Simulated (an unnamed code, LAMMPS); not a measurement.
**Glassy 70SiO2-12CaO-18Li2O (mol %) (95 atoms) in motion**

How do the atoms of glassy 70SiO2-12CaO-18Li2O (mol %) (95 atoms) move, and what local order do they keep?

Method: Kohn-Sham DFT, PBE, PAW (set soft_2), plane waves, in the unnamed code.

**1. Set-up**

The cell holds 95 atoms: 23 Si, 4 Ca, 12 Li and 56 O. Cell: a = 10.693 Å, b = 10.693 Å, c = 10.693 Å, α = 90.0°, β = 90.0°, γ = 90.0°. 95 atoms (23 Si, 4 Ca, 12 Li, 56 O) placed at random at 2.37 g/cm³, melted at 4000 K for 10 ps at fixed volume with the Morse and Coulomb pair potential with partial charges (Pedone, Malavasi, Menziani, Cormack and Segre, J. Phys. Chem. B 110, 11780 (2006)). Quenched from 4000 K to 300 K at 50 K/ps and fixed volume, held 10 ps at zero pressure, then minimised at fixed cell.

Before any run, some limits are plain. The quench rate of 50 K/ps far exceeds what a furnace or splat quench reaches, so expect more defects and frozen-in strain than in a real sample. The starting topology of bonds comes from the classical model. Only the Γ point is sampled, in a cell whose shortest periodic width is 11 Å.

**2. The classical run that made the cell**

A classical potential supplies the starting structure, since it reaches far longer times than DFT.

This step: classical MD, Morse and Coulomb pair potential with partial charges (Pedone, Malavasi, Menziani, Cormack and Segre, J. Phys. Chem. B 110, 11780 (2006)) (LAMMPS 22 Jul 2025 - Update 4).

File in.lmp:

```
# melt-quench of Si23Ca4Li12O56
units metal
atom_style charge
boundary p p p
region box block 0 10.7690 0 10.7690 0 10.7690
create_box 4 box
mass 1 28.0850   # Si
mass 2 40.0780   # Ca
mass 3 6.9400   # Li
mass 4 15.9990   # O
create_atoms 1 random 23 798868 NULL overlap 1.5 maxtry 2000
create_atoms 2 random 4 798875 NULL overlap 1.5 maxtry 2000
create_atoms 3 random 12 798882 NULL overlap 1.5 maxtry 2000
create_atoms 4 random 56 798889 NULL overlap 1.5 maxtry 2000
pair_style hybrid/overlay pedone 5.5 coul/long 8.0
pair_coeff * * coul/long
pair_coeff 1 4 pedone 0.340554 2.006700 2.100000 1   # Si-O
pair_coeff 2 4 pedone 0.030211 2.241334 2.923245 5   # Ca-O
pair_coeff 3 4 pedone 0.001114 3.429506 2.681360 1   # Li-O
pair_coeff 4 4 pedone 0.042395 1.379316 3.618701 22   # O-O
set type 1 charge 2.4
set type 2 charge 1.2
set type 3 charge 0.6
set type 4 charge -1.2
kspace_style pppm 1.0e-4
neigh_modify delay 0 every 1 check yes
thermo_style custom step time temp pe press density
thermo_modify norm yes
timestep 0.002
thermo 100
min_style cg
minimize 1e-4 1e-4 200 2000
reset_timestep 0
velocity all create 4000 798869 mom yes dist gaussian
# [... 14 lines left out ...]
thermo 1666
fix md all npt temp 300 300 0.2 iso 0 0 2
run 5000 post no
unfix md
thermo 100
min_style cg
minimize 0 1e-3 2000 20000
write_dump all custom glass.dump id type xs ys zs modify sort id
```

Launch:

```console
$ lmp -in in.lmp -log none -nocite
```

Numbers of over 12 decimals in the logs are rounded to 6 here.

Output:

```text
LAMMPS (22 Jul 2025 - Update 4)
Created orthogonal box = (0 0 0) to (10.769 10.769 10.769)
Created 23 atoms
Created 4 atoms
Created 12 atoms
Created 56 atoms
PPPM initialization ...
  G vector (1/distance) = 0.38353998
  grid = 12 12 12
  estimated relative force accuracy = 5.2820756e-05
   Step          Time           Temp          PotEng         Press         Density
         0   0              0             -0.26319015     648743.49      2.3739993
        91   0.182          0             -14.149782      9812.3859      2.3739993
Minimization stats:
  Stopping criterion = energy tolerance
  Energy initial, next-to-last, final =
    -0.263190153944387  -14.1483964800808  -14.1497817479343
  Force two-norm initial, final = 306.58645 2.5416989
  Iterations, force evaluations = 91 125
   Step          Time           Temp          PotEng         Press         Density
[... 12 lines left out ...]
[... 1 line left out ...]
   Step          Time           Temp          PotEng         Press         Density
[... 12 lines left out ...]
   Step          Time           Temp          PotEng         Press         Density
[... 3 lines left out ...]
     46648   93.296         325.077       -14.272976     -2516.4696      2.4470464
     48000   96             314.97087     -14.268506     -851.4047       2.4250736
   Step          Time           Temp          PotEng         Press         Density
     48000   96             314.97087     -14.268506     -850.84916      2.4250736
     48015   96.03          314.97087     -14.308378     -2695.8083      2.4250736
Minimization stats:
  Stopping criterion = linesearch alpha is zero
  Energy initial, next-to-last, final =
     -14.2685056837654  -14.3083779155956  -14.3083779155956
  Force two-norm initial, final = 13.658344 0.66769109
  Iterations, force evaluations = 15 63
```

**3. Single point at the start**

A single point comes first, to see the forces before anything moves.

File input.yaml:

```yaml
crystal:
  lattice:
    - [10.69286, 0.0, 0.0]
    - [0.0, 10.69286, 0.0]
    - [0.0, 0.0, 10.69286]
  atoms:
    - { symbol: Si, position: [0.44565, 0.28944, 0.756] }
    - { symbol: Si, position: [0.66676, 0.1179, 0.87568] }
    - { symbol: Si, position: [0.22607, 0.13405, 0.10337] }
    - { symbol: Si, position: [0.67836, 0.26576, 0.27635] }
    - { symbol: Si, position: [0.40871, 0.83835, 0.79551] }
    - { symbol: Si, position: [0.42092, 0.33652, 0.18759] }
    - { symbol: Si, position: [0.93858, 0.85924, 0.90096] }
    - { symbol: Si, position: [0.789, 0.60227, 0.91155] }
    - { symbol: Si, position: [0.63248, 0.25318, 0.54967] }
    - { symbol: Si, position: [0.24395, 0.03952, 0.36632] }
    - { symbol: Si, position: [0.78089, 0.9447, 0.66421] }
    - { symbol: Si, position: [0.15524, 0.30826, 0.44078] }
    - { symbol: Si, position: [0.77459, 0.53394, 0.19857] }
    - { symbol: Si, position: [0.15187, 0.70544, 0.813] }
    - { symbol: Si, position: [0.20075, 0.72453, 0.19285] }
    - { symbol: Si, position: [0.51054, 0.47812, 0.93981] }
    - { symbol: Si, position: [0.25456, 0.082, 0.80326] }
    - { symbol: Si, position: [0.45047, 0.74341, 0.03955] }
    - { symbol: Si, position: [0.63738, 0.70173, 0.66789] }
    - { symbol: Si, position: [0.3733, 0.79762, 0.42811] }
    - { symbol: Si, position: [0.05939, 0.46733, 0.207] }
    - { symbol: Si, position: [0.04024, 0.44914, 0.91135] }
    - { symbol: Si, position: [0.62829, 0.76641, 0.28266] }
    - { symbol: Ca, position: [0.05436, 0.91173, 0.5899] }
    - { symbol: Ca, position: [0.94248, 0.97307, 0.23935] }
    - { symbol: Ca, position: [0.94342, 0.19472, 0.70686] }
    - { symbol: Ca, position: [0.42176, 0.49493, 0.50542] }
    - { symbol: Li, position: [0.18819, 0.59908, 0.5631] }
    - { symbol: Li, position: [0.74127, 0.9463, 0.10099] }
    - { symbol: Li, position: [0.71785, 0.01505, 0.40258] }
    - { symbol: Li, position: [0.90553, 0.15596, 0.44259] }
    - { symbol: Li, position: [0.09664, 0.94423, 0.04298] }
    - { symbol: Li, position: [0.17189, 0.31804, 0.6828] }
    - { symbol: Li, position: [0.76012, 0.33582, 0.01138] }
    - { symbol: Li, position: [0.69455, 0.50961, 0.44736] }
    - { symbol: Li, position: [0.93012, 0.14085, 0.01067] }
    - { symbol: Li, position: [0.45497, 0.02372, 0.5744] }
    - { symbol: Li, position: [0.47557, 0.00525, 0.06289] }
    - { symbol: Li, position: [0.77153, 0.36551, 0.79341] }
    - { symbol: O, position: [0.90674, 0.95522, 0.00673] }
    - { symbol: O, position: [0.49216, 0.62377, 0.96222] }
    - { symbol: O, position: [0.04177, 0.25358, 0.51981] }
    - { symbol: O, position: [0.34026, 0.70283, 0.5317] }
    - { symbol: O, position: [0.10143, 0.36847, 0.3109] }
    - { symbol: O, position: [0.42881, 0.41867, 0.82663] }
    - { symbol: O, position: [0.08203, 0.12474, 0.1182] }
    - { symbol: O, position: [0.28129, 0.03809, 0.21603] }
    - { symbol: O, position: [0.0453, 0.4231, 0.06135] }
    - { symbol: O, position: [0.35276, 0.97206, 0.75196] }
    - { symbol: O, position: [0.40203, 0.4216, 0.30242] }
    - { symbol: O, position: [0.6921, 0.62353, 0.29013] }
    - { symbol: O, position: [0.60685, 0.59281, 0.57752] }
    - { symbol: O, position: [0.08649, 0.82383, 0.89081] }
    - { symbol: O, position: [0.08939, 0.81516, 0.16799] }
    - { symbol: O, position: [0.64963, 0.43992, 0.90917] }
    - { symbol: O, position: [0.59912, 0.11422, 0.51292] }
    - { symbol: O, position: [0.12313, 0.57259, 0.87874] }
    - { symbol: O, position: [0.45212, 0.85897, 0.94166] }
    - { symbol: O, position: [0.91766, 0.5215, 0.23909] }
    - { symbol: O, position: [0.72691, 0.81456, 0.61412] }
    - { symbol: O, position: [0.29512, 0.7427, 0.8067] }
    - { symbol: O, position: [0.28132, 0.76416, 0.31416] }
    - { symbol: O, position: [0.77937, 0.16048, 0.2903] }
    - { symbol: O, position: [0.74662, 0.27633, 0.63699] }
    - { symbol: O, position: [0.65825, 0.32717, 0.41764] }
    - { symbol: O, position: [0.31059, 0.72985, 0.08704] }
    - { symbol: O, position: [0.31848, 0.21053, 0.75263] }
    - { symbol: O, position: [0.54656, 0.7691, 0.15168] }
    - { symbol: O, position: [0.72946, 0.38688, 0.19504] }
    - { symbol: O, position: [0.85178, 0.01891, 0.55871] }
    - { symbol: O, position: [0.24599, 0.18576, 0.40816] }
    - { symbol: O, position: [0.8733, 0.73007, 0.92426] }
    - { symbol: O, position: [0.54018, 0.23984, 0.22223] }
    - { symbol: O, position: [0.73282, 0.86927, 0.2762] }
    - { symbol: O, position: [0.52022, 0.78548, 0.71731] }
    - { symbol: O, position: [0.15143, 0.58402, 0.20621] }
    - { symbol: O, position: [0.46866, 0.41486, 0.06861] }
    - { symbol: O, position: [0.12496, 0.05973, 0.74263] }
    [... 11 atom lines left out ...]
    - { symbol: O, position: [0.51928, 0.78953, 0.38517] }
    - { symbol: O, position: [0.7579, 0.58825, 0.06229] }
    - { symbol: O, position: [0.63552, 0.05299, 0.0021] }
    - { symbol: O, position: [0.7067, 0.64654, 0.79204] }
    - { symbol: O, position: [0.21992, 0.41035, 0.52934] }
    - { symbol: O, position: [0.06983, 0.3328, 0.83055] }
kpoints:
  mp_grid: { grid: [1, 1, 1] }
hamiltonian:
  xc: pbe
scf:
  occupations: { method: fixed }
output:
  forces: true
```

Launch:

```console
$ dft run input.yaml --threads 4 --pin off --max-ram 8192MiB --backend cpu --events-out ev --progress --plain --runs-dir out
```

Output:

```text
Engine: dft, aarch64-unknown-linux-gnu
Pseudopotentials: kind: paw
Pseudopotential: Si, paw, valence charge 4, recommended cutoff 420 eV (normal), Si.paw
Pseudopotential: Ca, paw, valence charge 10, recommended cutoff 420 eV (normal), Ca.paw
Pseudopotential: Li, paw, valence charge 3, recommended cutoff 420 eV (normal), Li.paw
Pseudopotential: O, paw, valence charge 6, recommended cutoff 420 eV (normal), O.paw
[... 5 lines on functional and potentials left out ...]
Crystal: 95 atoms, lattice volume = 1222.592 Å³
Basis set: ecut = 420 eV, 23847 PW (Γ), exchange–correlation on 144×144×144 points (8 copies of the dense FFT grid, shifted against one another)
Bands: 347, of which v1, the nominal top of the filled ones, is band 252 counted from 1 (251 counted from 0)
Symmetry: 1 space group operations
Space group: P1 (ITA 1), of the structure as read, at distance tolerance 1.1e-4 Å
k-points: 1
[... 9 lines on functional and potentials left out ...]
Initial density: superposition of atomic densities (neutral atoms: chi_scale 0, normalization atom), corrected by the library's trained network
Initial wavefunctions: pseudopotential atomic-orbital guess
Functional: x = pbe(κ = 0.804, μ = 0.219515), c = pbe(β = 0.066725)
SCF iter   1: F=—  HF=-56230.324477 eV  |F-HF|=—  |Δ(HF+E_count)|=         —  Δρ=1.97e-3  dr2=5.80e-2  ethr=1.77e-3  ⟨swp⟩=6.0  Hψ=1572  notcnv=0  defer=91
preconditioner: auto → Resta (q_TF=auto, 2.354 Å⁻¹)  ε∞=3.0  [insulator: Δε(μ)=3.733 eV  Ē_g=16.321 eV  n_scr=256 (ndim 8)  ℏωp=23.1 eV  f_vac=0.147  ε∞_Penn≈3.0]
SCF iter   2: F=—  HF=-56230.330700 eV  |F-HF|=—  |Δ(HF+E_count)|=   6.22e-3  Δρ=1.01e-3  dr2=1.23e-2  ethr=1.15e-5  ⟨swp⟩=4.0  Hψ=531  notcnv=0  defer=93
SCF iter   3: F=—  HF=-56230.334397 eV  |F-HF|=—  |Δ(HF+E_count)|=   3.70e-3  Δρ=4.26e-4  dr2=3.23e-3  ethr=2.45e-6  ⟨swp⟩=3.0  Hψ=621  notcnv=0  defer=74
automatic band count: iteration 3 solves 328 bands in place of 347: the levels show a gap, and the empty bands left out lie too high to hold charge; the band table lists the bands solved (type scf.n_extra_bands for more)
SCF iter   4: F=—  HF=-56230.334854 eV  |F-HF|=—  |Δ(HF+E_count)|=   4.57e-4  Δρ=1.31e-4  dr2=2.31e-4  ethr=6.40e-7  ⟨swp⟩=2.0  Hψ=445  notcnv=0  defer=74
SCF iter   5: F=—  HF=-56230.334921 eV  |F-HF|=—  |Δ(HF+E_count)|=   6.71e-5  Δρ=7.08e-5  dr2=5.35e-5  ethr=4.58e-8  ⟨swp⟩=2.0  Hψ=444  notcnv=0  defer=74
SCF iter   6: F=—  HF=-56230.335870 eV  |F-HF|=—  |Δ(HF+E_count)|=   9.49e-4  Δρ=2.35e-5  dr2=5.52e-6  ethr=1.06e-8  ⟨swp⟩=2.0  Hψ=580  notcnv=0  defer=74
SCF iter   7: F=—  HF=-56230.335872 eV  |F-HF|=—  |Δ(HF+E_count)|=   2.38e-6  Δρ=7.30e-6  dr2=6.67e-7  ethr=1.10e-9  ⟨swp⟩=2.0  Hψ=437  notcnv=0  defer=74
SCF iter   8: F=—  HF=-56230.335873 eV  |F-HF|=—  |Δ(HF+E_count)|=   6.85e-7  Δρ=5.61e-6  dr2=3.01e-7  ethr=1.32e-10  ⟨swp⟩=2.0  Hψ=492  notcnv=0  defer=74
SCF iter   9: F=-56230.335873 eV  HF=-56230.335873 eV  |F-HF|=6.41e-9  |Δ(HF+E_count)|=   3.06e-8  Δρ=1.04e-6  dr2=1.35e-8  ethr=1.98e-11  ⟨swp⟩=2.0  Hψ=1021  notcnv=0
SCF 1 converged in 9 iterations: F = -56230.335873 eV  dr2 = 1.35e-8
  greatest PAW one-centre occupation: 1.000 electrons in one spin orbital (limit 2), on the Li atom at site 31 (counted from 0), in its partial waves of l = 0
SCF converged after 9 iterations
Free energy (F): -56230.335873 eV
Harris-Foulkes:  -56230.335873 eV  (|F-HF|=6.41e-9)
Internal energy: -56230.335873 eV  (E = F + TS)
E sigma→0 (E₀):  -56230.335873 eV
Fermi energy:    3.729348 eV
--- Per-component energies (eV) ---
  E_band       = -3352.068248
  E_kinetic    = 12430.198703
  E_local      = -34547.160398  (includes V_loc(G=0)·N_el)
  E_nonlocal   = 3110.038945
  E_hartree    = 12734.298992
  E_xc         = -6141.898045
  E_vxc        = -7281.704377  (∫ρ·V_xc dr)
  E_paw        = -24388.018064  (= ΣΔE_a)
  E_vpaw       = -2532.185556  (= ΣTr[D̂ρ^β])
  E_aug_tail   = 0.143662  (compensation charges beyond the density's cutoff)
  E_ewald      = -19427.939670
  E_smearing   = -0.000000  (= −TS)
  E_closure    = 0.000000  (closes the sum)
  Σ components = -56230.335873   (vs F -56230.335873, Δ=0.00e0)
--- Forces (eV/Å), atoms counted from 1 ---
  atom   1  Si     2.66782604    -1.40079405     1.30555510
  atom   2  Si    -0.33433520     0.10100824    -1.14811366
  atom   3  Si     1.11648730    -0.25185238     0.75177716
  atom   4  Si    -1.43809324     1.16257717     0.65184167
  atom   5  Si    -0.85389700    -0.18673954     1.34246358
  atom   6  Si     1.09141988    -0.20145766    -0.14119829
  atom   7  Si    -0.38927805    -1.56498068    -1.34895012
  atom   8  Si     0.18657831     0.16766278     0.16973520
  atom   9  Si    -0.20508084    -1.58970775     0.01796087
  atom  10  Si    -0.04038971     0.85218848    -1.03613553
  atom  11  Si    -0.76799901    -0.11857104     2.59239556
  atom  12  Si     0.25994255    -0.58275360    -0.45073433
  atom  13  Si     0.25930077    -0.55090661    -0.96082737
  atom  14  Si    -1.79730524     0.41437852     0.03132738
[...]
atom  94  O      1.07940891     1.31881509     0.95968347
  atom  95  O      0.12952612    -1.98306455    -1.68656068
  max |Σ_I F_I| component: 5.60e-5 eV/Å
```

It took 9.8 s on 4 threads of Arm Neoverse V2, shared host; peak memory 1.3 GiB; 36 s of CPU time.

The run gave:

```
free energy            : -56230.3359 eV
free energy per atom   : -591.8983 eV/atom
SCF cycles             : 9
r.m.s. force component : 0.9703 eV/Å
longest force          : 3.284 eV/Å
Fermi energy           : 3.729 eV
```

The r.m.s. force component of 0.97 eV/Å sets the starting point.

Neighbours are counted within 2.02 Å (O-Si), 2.52 Å (O-Li), 2.98 Å (O-Ca).

Length of the force by element and coordination:

| element | coordination | atoms | mean length of the force (eV/Å) | spread | least | most |
| --- | --- | --- | --- | --- | --- | --- |
| Ca | all | 4 | 0.984 | 0.584 | 0.235 | 1.87 |
| Ca | 5 | 2 | 0.915 | 0.0778 | 0.838 | 0.993 |
| Ca | 6 | 2 | 1.05 | 0.817 | 0.235 | 1.87 |
| Li | all | 12 | 0.686 | 0.260 | 0.289 | 1.27 |
| Li | 2 | 1 | 0.614 | 0 | 0.614 | 0.614 |
| Li | 3 | 7 | 0.675 | 0.274 | 0.393 | 1.27 |
| Li | 4 | 3 | 0.712 | 0.300 | 0.289 | 0.945 |
| Li | 5 | 1 | 0.756 | 0 | 0.756 | 0.756 |
| O | all | 56 | 1.64 | 0.819 | 0.151 | 3.10 |
| O | 2 | 25 | 1.05 | 0.559 | 0.151 | 2.68 |
| O | 3 | 23 | 1.95 | 0.682 | 0.491 | 3.07 |
| O | 4 | 5 | 2.56 | 0.410 | 1.96 | 3.10 |
| O | 5 | 3 | 2.63 | 0.277 | 2.36 | 3.01 |
| Si | all | 23 | 1.61 | 0.628 | 0.303 | 3.28 |

(Continued in part 2 of 3.)

[Logs are printed without paths, hosts, clocks, repeated set-up lines and the standing remarks that a program may print on its own settings, such as how far it seeks lower states.]

[Hosts, paths, dates, database ids (printed as entryN), source tags and the programs' standing remarks are cut or masked in the printed files.]
